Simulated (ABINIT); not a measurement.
# WO3 (Pm-3m): G0W0 with ABINIT, start to end

How does a plane-wave GW calculation on WO3 (Pm-3m) run from the first input to the gap?

Method: LDA and many-body steps on it, plane waves, in ABINIT 10.8.3.

### Step 1. Set-up

It takes space group Pm-3m (No. 221, cubic). Conventional cell: a = 3.806 Å, b = 3.806 Å, c = 3.806 Å, α = 90.00°, β = 90.00°, γ = 90.00°. W has 6 O at 1.90 Å nearest. Nearest to O lie 2 W at 1.90 Å. Farther neighbours and most contacts between anions are not listed.

Coordinates:

```cif
data_structure
_symmetry_space_group_name_H-M 'P 1'
_symmetry_Int_Tables_number 1
_cell_length_a 3.8062
_cell_length_b 3.8062
_cell_length_c 3.8062
_cell_angle_alpha 90.000
_cell_angle_beta 90.000
_cell_angle_gamma 90.000
_cell_volume 55.14
loop_
_atom_site_label
_atom_site_type_symbol
_atom_site_fract_x
_atom_site_fract_y
_atom_site_fract_z
_atom_site_occupancy
W1 W 0.00000 0.00000 0.00000 1
O2 O 0.00000 0.00000 0.50000 1
O3 O 0.00000 0.50000 0.00000 1
O4 O 0.50000 0.00000 0.00000 1
```

The cell and positions are those that the Materials Project relaxed with its own functionals (PBE, PBE+U or r2SCAN), kept fixed. Spin-orbit coupling is left out unless a step names it.

### Step 2. Ground state

This step: ABINIT 10.8.3; DFT, LDA, plane waves, norm-conserving pseudopotentials.

The ground-state density comes first.

The input, run.abi:

```
acell 3*1.0 Angstrom
rprim 
  3.806204750000 0.000000000000 0.000000000000
  0.000000000000 3.806204750000 0.000000000000
  0.000000000000 0.000000000000 3.806204750000
ntypat 2
znucl 74 8
natom 4
typat 1 2 2 2
xred 
  0.000000000000 0.000000000000 0.000000000000
  0.000000000000 0.000000000000 0.500000000000
  0.000000000000 0.500000000000 0.000000000000
  0.500000000000 0.000000000000 0.000000000000
pp_dirpath "pseudos"
pseudos "W.upf, O.upf"
ecut 36
ngkpt 6 6 6
nshiftk 1
shiftk 0 0 0
kptopt 1
chksymbreak 0
nband 22
occopt 1
tolvrs 1e-10
nstep 60
prtwf 0
indata_prefix "in"
outdata_prefix "out"
tmpdata_prefix "tmp"
```

Command:

```sh
$ OMP_NUM_THREADS=1 mpirun -n 4 abinit run.abi > log
```

Numbers of over 12 decimals in the logs are rounded to 6 here.

Log:

```text
.Version 10.8.3 of ABINIT. v10.8.2 released Aug 2026.

 Symmetries : space group Pm -3 m (#221); Bravais cP (primitive cubic)
================================================================================
 Values of the parameters that define the memory need of the present run
     intxc =       0    ionmov =       0      iscf =       7    lmnmax =       8
     lnmax =       8     mgfft =      40  mpssoang =       4    mqgrid =    3001
     natom =       4  nloc_mem =       1    nspden =       1   nspinor =       1
    nsppol =       1      nsym =      48    n1xccc =    2501    ntypat =       2
    occopt =       1   xclevel =       1
-    mband =          22        mffmem =           1         mkmem =           5
       mpw =        3872          nfft =       64000          nkpt =          20
================================================================================
  Rough estimation (10% accuracy) of disk space for files :
================================================================================

--------------------------------------------------------------------------------
------------- Echo of variables that govern the present computation ------------
--------------------------------------------------------------------------------
 -outvars: echo values of preprocessed input variables --------
            acell      1.8897261259E+00  1.8897261259E+00  1.8897261259E+00 Bohr

      chksymbreak           0
             ecut      3.60000000E+01 Hartree
-          fftalg         312

              ixc       -1012
              kpt      0.00000000E+00  0.00000000E+00  0.00000000E+00
                       1.66666667E-01  0.00000000E+00  0.00000000E+00
                       3.33333333E-01  0.00000000E+00  0.00000000E+00
                       5.00000000E-01  0.00000000E+00  0.00000000E+00
                       1.66666667E-01  1.66666667E-01  0.00000000E+00
                       3.33333333E-01  1.66666667E-01  0.00000000E+00
                       5.00000000E-01  1.66666667E-01  0.00000000E+00
                       3.33333333E-01  3.33333333E-01  0.00000000E+00
                       5.00000000E-01  3.33333333E-01  0.00000000E+00
   [... 9 further rows ...]
                       5.00000000E-01  5.00000000E-01  3.33333333E-01
                       5.00000000E-01  5.00000000E-01  5.00000000E-01
         kptrlatt        6    0    0      0    6    0      0    0    6
          kptrlen      4.31561073E+01
P           mkmem           5
            natom           4
            nband          22
            ngfft          40      40      40
             nkpt          20
            nstep          60
             nsym          48
           ntypat           2
              occ      2.000000  2.000000  2.000000  2.000000  2.000000  2.000000
                       2.000000  2.000000  2.000000  2.000000  2.000000  2.000000
                       2.000000  2.000000  2.000000  2.000000  0.000000  0.000000
                       0.000000  0.000000  0.000000  0.000000
            prtwf           0
            rprim      3.8062047500E+00  0.0000000000E+00  0.0000000000E+00
[...]
spgroup         221

           tolvrs      1.00000000E-10

             xred      0.0000000000E+00  0.0000000000E+00  0.0000000000E+00
[...]
znucl       74.00000    8.00000

================================================================================

 chkinp: Checking input parameters for consistency.

================================================================================
== DATASET  1 ==================================================================
-   mpi_nproc: 4, omp_nthreads: 1 (-1 if OMP is not activated)

--- !DatasetInfo
iteration_state: {dtset: 1, }
dimensions: {natom: 4, nkpt: 20, mband: 22, nsppol: 1, nspinor: 1, nspden: 1, mpw: 3872, }
cutoff_energies: {ecut:  36.0, pawecutdg:  -1.0, }
electrons: {nelect:   3.20000000E+01, charge:   0.00000000E+00, occopt:   1.00000000E+00, tsmear:   1.00000000E-02, }

 Real(R)+Recip(G) space primitive vectors, cartesian coordinates (Bohr,Bohr^-1):
 R(1)=  7.1926846  0.0000000  0.0000000  G(1)=  0.1390301  0.0000000  0.0000000
 R(2)=  0.0000000  7.1926846  0.0000000  G(2)=  0.0000000  0.1390301  0.0000000
 R(3)=  0.0000000  0.0000000  7.1926846  G(3)=  0.0000000  0.0000000  0.1390301
 Unit cell volume ucvol=  3.7211146E+02 bohr^3
 Angles (23,13,12)=  9.00000000E+01  9.00000000E+01  9.00000000E+01 degrees

 getcut: wavevector=  0.0000  0.0000  0.0000  ngfft=  40  40  40
         ecut(hartree)=     36.000   => boxcut(ratio)=   2.05898

--- Pseudopotential description ------------------------------------------------
- W Generated using ONCVPSP code by D. R. Hamann
- 74.00000  14.00000  180309                  znucl, zion, pspdat
12 -1012 3 -1 1380                            pspcod,pspxc,lmax,lloc,mmax
     nproj     2     2     2     2
  pspatm : epsatm=   11.27607432
         --- l  ekb(1:nproj) -->
[...]
pspatm: atomic psp has been read  and splines computed

- O Generated using ONCVPSP code by D. R. Hamann
-  8.00000   6.00000  201201                  znucl, zion, pspdat
12 -1012 2 -1 926                             pspcod,pspxc,lmax,lloc,mmax
     nproj     2     2     1     0
  pspatm : epsatm=    6.27558587
[...]
ETOT  1  -124.93490588266    -1.249E+02 2.527E-01 1.438E+03
 ETOT  2  -123.23268081112     1.702E+00 9.850E-02 6.204E+03
 ETOT  3  -125.50482118032    -2.272E+00 2.964E-02 8.231E+01
 ETOT  4  -125.51650341114    -1.168E-02 1.932E-02 3.979E+01
 ETOT  5  -125.52348219160    -6.979E-03 1.538E-02 7.705E+00
 ETOT  6  -125.52591323295    -2.431E-03 1.351E-02 6.079E-02
 ETOT  7  -125.52593251018    -1.928E-05 6.008E-03 4.718E-03
 ETOT  8  -125.52593326201    -7.518E-07 3.724E-03 3.439E-04
 ETOT  9  -125.52593329774    -3.573E-08 1.684E-03 5.285E-05
 ETOT 10  -125.52593331592    -1.818E-08 7.813E-04 4.089E-07
 ETOT 11  -125.52593331600    -7.877E-11 3.293E-04 3.473E-09
 ETOT 12  -125.52593331600    -7.105E-14 1.606E-04 4.256E-11

 At SCF step   12       vres2   =  4.26E-11 < tolvrs=  1.00E-10 =>converged.

 Cartesian components of stress tensor (hartree/bohr^3)
  sigma(1 1)=  2.84296658E-04  sigma(3 2)=  0.00000000E+00
  sigma(2 2)=  2.84296658E-04  sigma(3 1)=  0.00000000E+00
  sigma(3 3)=  2.84296658E-04  sigma(2 1)=  0.00000000E+00

--- !ResultsGS
iteration_state: {dtset: 1, }
comment   : Summary of ground state results
lattice_vectors:
- [  7.1926846,   0.0000000,   0.0000000, ]
- [  0.0000000,   7.1926846,   0.0000000, ]
- [  0.0000000,   0.0000000,   7.1926846, ]
lattice_lengths: [   7.19268,    7.19268,    7.19268, ]
lattice_angles: [ 90.000,  90.000,  90.000, ] # degrees, (23, 13, 12)
lattice_volume:   3.7211146E+02
convergence: {deltae: -7.105E-14, res2:  4.256E-11, residm:  1.606E-04, diffor: null, }
etotal    :  -1.25525933E+02
entropy   :   0.00000000E+00
fermie    :   1.27486584E-01
cartesian_stress_tensor: # hartree/bohr^3
- [  2.84296658E-04,   0.00000000E+00,   0.00000000E+00, ]
- [  0.00000000E+00,   2.84296658E-04,   0.00000000E+00, ]
- [  0.00000000E+00,   0.00000000E+00,   2.84296658E-04, ]
pressure_GPa:  -8.3643E+00
xred      :
- [  0.0000E+00,   0.0000E+00,   0.0000E+00,  W]
- [  0.0000E+00,   0.0000E+00,   5.0000E-01,  O]
- [  0.0000E+00,   5.0000E-01,   0.0000E+00,  O]
- [  5.0000E-01,   0.0000E+00,   0.0000E+00,  O]
cartesian_forces: # hartree/bohr
- [ -0.00000000E+00,  -0.00000000E+00,  -0.00000000E+00, ]
- [ -0.00000000E+00,  -0.00000000E+00,  -0.00000000E+00, ]
- [ -0.00000000E+00,  -0.00000000E+00,  -0.00000000E+00, ]
- [ -0.00000000E+00,  -0.00000000E+00,  -0.00000000E+00, ]
force_length_stats: {min:   0.00000000E+00, max:   0.00000000E+00, mean:   0.00000000E+00, }

 Integrated electronic density in atomic spheres:
 ------------------------------------------------
 Atom  Sphere_radius  Integrated_density
[...]
4        2.00000          6.32275012
================================================================================

 ----iterations are completed or convergence reached----

 Mean square residual over all n,k,spin=   82.463E-08; max=  16.062E-05
 reduced coordinates (array xred) for    4 atoms
       0.000000000000      0.000000000000      0.000000000000
       0.000000000000      0.000000000000      0.500000000000
       0.000000000000      0.500000000000      0.000000000000
       0.500000000000      0.000000000000      0.000000000000
 rms dE/dt=  0.0000E+00; max dE/dt=  0.0000E+00; dE/dt below (all hartree)
    1       0.000000000000      0.000000000000      0.000000000000
    2       0.000000000000      0.000000000000      0.000000000000
    3       0.000000000000      0.000000000000      0.000000000000
    4       0.000000000000      0.000000000000      0.000000000000

 cartesian coordinates (angstrom) at end:
    1      0.000000     0.000000     0.000000
    2      0.000000     0.000000     1.903102
    3      0.000000     1.903102     0.000000
    4      1.903102     0.000000     0.000000

 cartesian forces (hartree/bohr) at end:
    1     -0.000000    -0.000000    -0.000000
    2     -0.000000    -0.000000    -0.000000
    3     -0.000000    -0.000000    -0.000000
    4     -0.000000    -0.000000    -0.000000
 frms,max,avg= 0.0000000E+00 0.0000000E+00   0.000E+00  0.000E+00  0.000E+00 h/b

 cartesian forces (eV/Angstrom) at end:
    1     -0.000000    -0.000000    -0.000000
    2     -0.000000    -0.000000    -0.000000
    3     -0.000000    -0.000000    -0.000000
    4     -0.000000    -0.000000    -0.000000
 frms,max,avg= 0.0000000E+00 0.0000000E+00   0.000E+00  0.000E+00  0.000E+00 e/A
 length scales=  1.889726125908  1.889726125908  1.889726125908 bohr
              =  1.000000000000  1.000000000000  1.000000000000 angstroms
 prteigrs : about to open file out_EIG
 Fermi (or HOMO) energy (hartree) =   0.12749   Average Vxc (hartree)=  -0.38549
 Eigenvalues (hartree) for nkpt=  20  k points:
 kpt#   1, nband= 22, wtk=  0.00463, kpt=  0.0000  0.0000  0.0000 (reduced coord)
  -2.62099   -1.30486   -1.30486   -1.30486   -0.53834   -0.50744   -0.50744    0.01231
   0.01231    0.01231    0.08420    0.08420    0.08420    0.08837    0.08837    0.08837
   0.14724    0.14724    0.14724    0.33490    0.33490    0.36615
 prteigrs : prtvol=0 or 1, do not print more k-points.

--- !EnergyTerms
iteration_state     : {dtset: 1, }
comment             : Components of total free energy in Hartree
kinetic             :  5.31384104913144E+01
hartree             :  3.66852544276442E+01
xc                  : -2.86712977226158E+01
Ewald energy        : -7.20671786801672E+01
psp_core            :  2.58871529363210E+00
local_psp           : -1.21940556100706E+02
non_local_psp       :  4.74071897489853E+00
total_energy        : -1.25525933316000E+02
total_energy_eV     : -3.41573465534893E+03
band_energy         : -1.58764782768342E+01

 Cartesian components of stress tensor (hartree/bohr^3)
  sigma(1 1)=  2.84296658E-04  sigma(3 2)=  0.00000000E+00
  sigma(2 2)=  2.84296658E-04  sigma(3 1)=  0.00000000E+00
  sigma(3 3)=  2.84296658E-04  sigma(2 1)=  0.00000000E+00

-Cartesian components of stress tensor (GPa)         [Pressure= -8.3643E+00 GPa]
- sigma(1 1)=  8.36429646E+00  sigma(3 2)=  0.00000000E+00
- sigma(2 2)=  8.36429646E+00  sigma(3 1)=  0.00000000E+00
- sigma(3 3)=  8.36429646E+00  sigma(2 1)=  0.00000000E+00

== END DATASET(S) ==============================================================
================================================================================

 -outvars: echo values of variables after computation  --------
           etotal     -1.2552593332E+02
            nband          22
             nkpt          20
          spgroup         221
 [... the other variables as echoed above ...]

 Calculation completed.
```

Elapsed: 23 s, on 4 MPI ranks of Arm Neoverse V1, shared host; peak memory 0.3 GiB; 90 s of CPU time.

Numbers from this step:

```
total energy               : -3415.7347 eV
gap                        : 0.5374 eV
k of the valence top       : 0.5, 0.5, 0.5
k of the conduction bottom : 0, 0, 0
least direct gap           : 1.602 eV
pressure                   : -8.364 GPa
```

The gap is indirect, with the least direct gap 1.06 eV higher.

The cutoff was set for levels, not for stress, so the pressure can be off by some GPa.

(Continued in part 2 of 3.)

[Paths, hosts, dates, memory and timing lines, banners, echoed tables and standing remarks are left out of the program output.]

[Logs are printed without paths, hosts, clocks, repeated set-up lines and the standing remarks that a program may print on its own settings, such as how far it seeks lower states.]

[Runs of the session that timed out or met a known fault of the program may be left out.]

[Hosts, paths, dates, database ids (printed as entryN), source tags and the programs' standing remarks are cut or masked in the printed files.]

[G0W0 gaps are taken among the corrected bands and points alone; a level outside them can change the order at an edge.]

[Where the unnamed code stands beside ABINIT at settings called matched, ABINIT's density can come from a denser mesh and the files from another edition; pairs whose starting gaps differed by over 0.03 eV were left out, so agreement reads better than it is.]
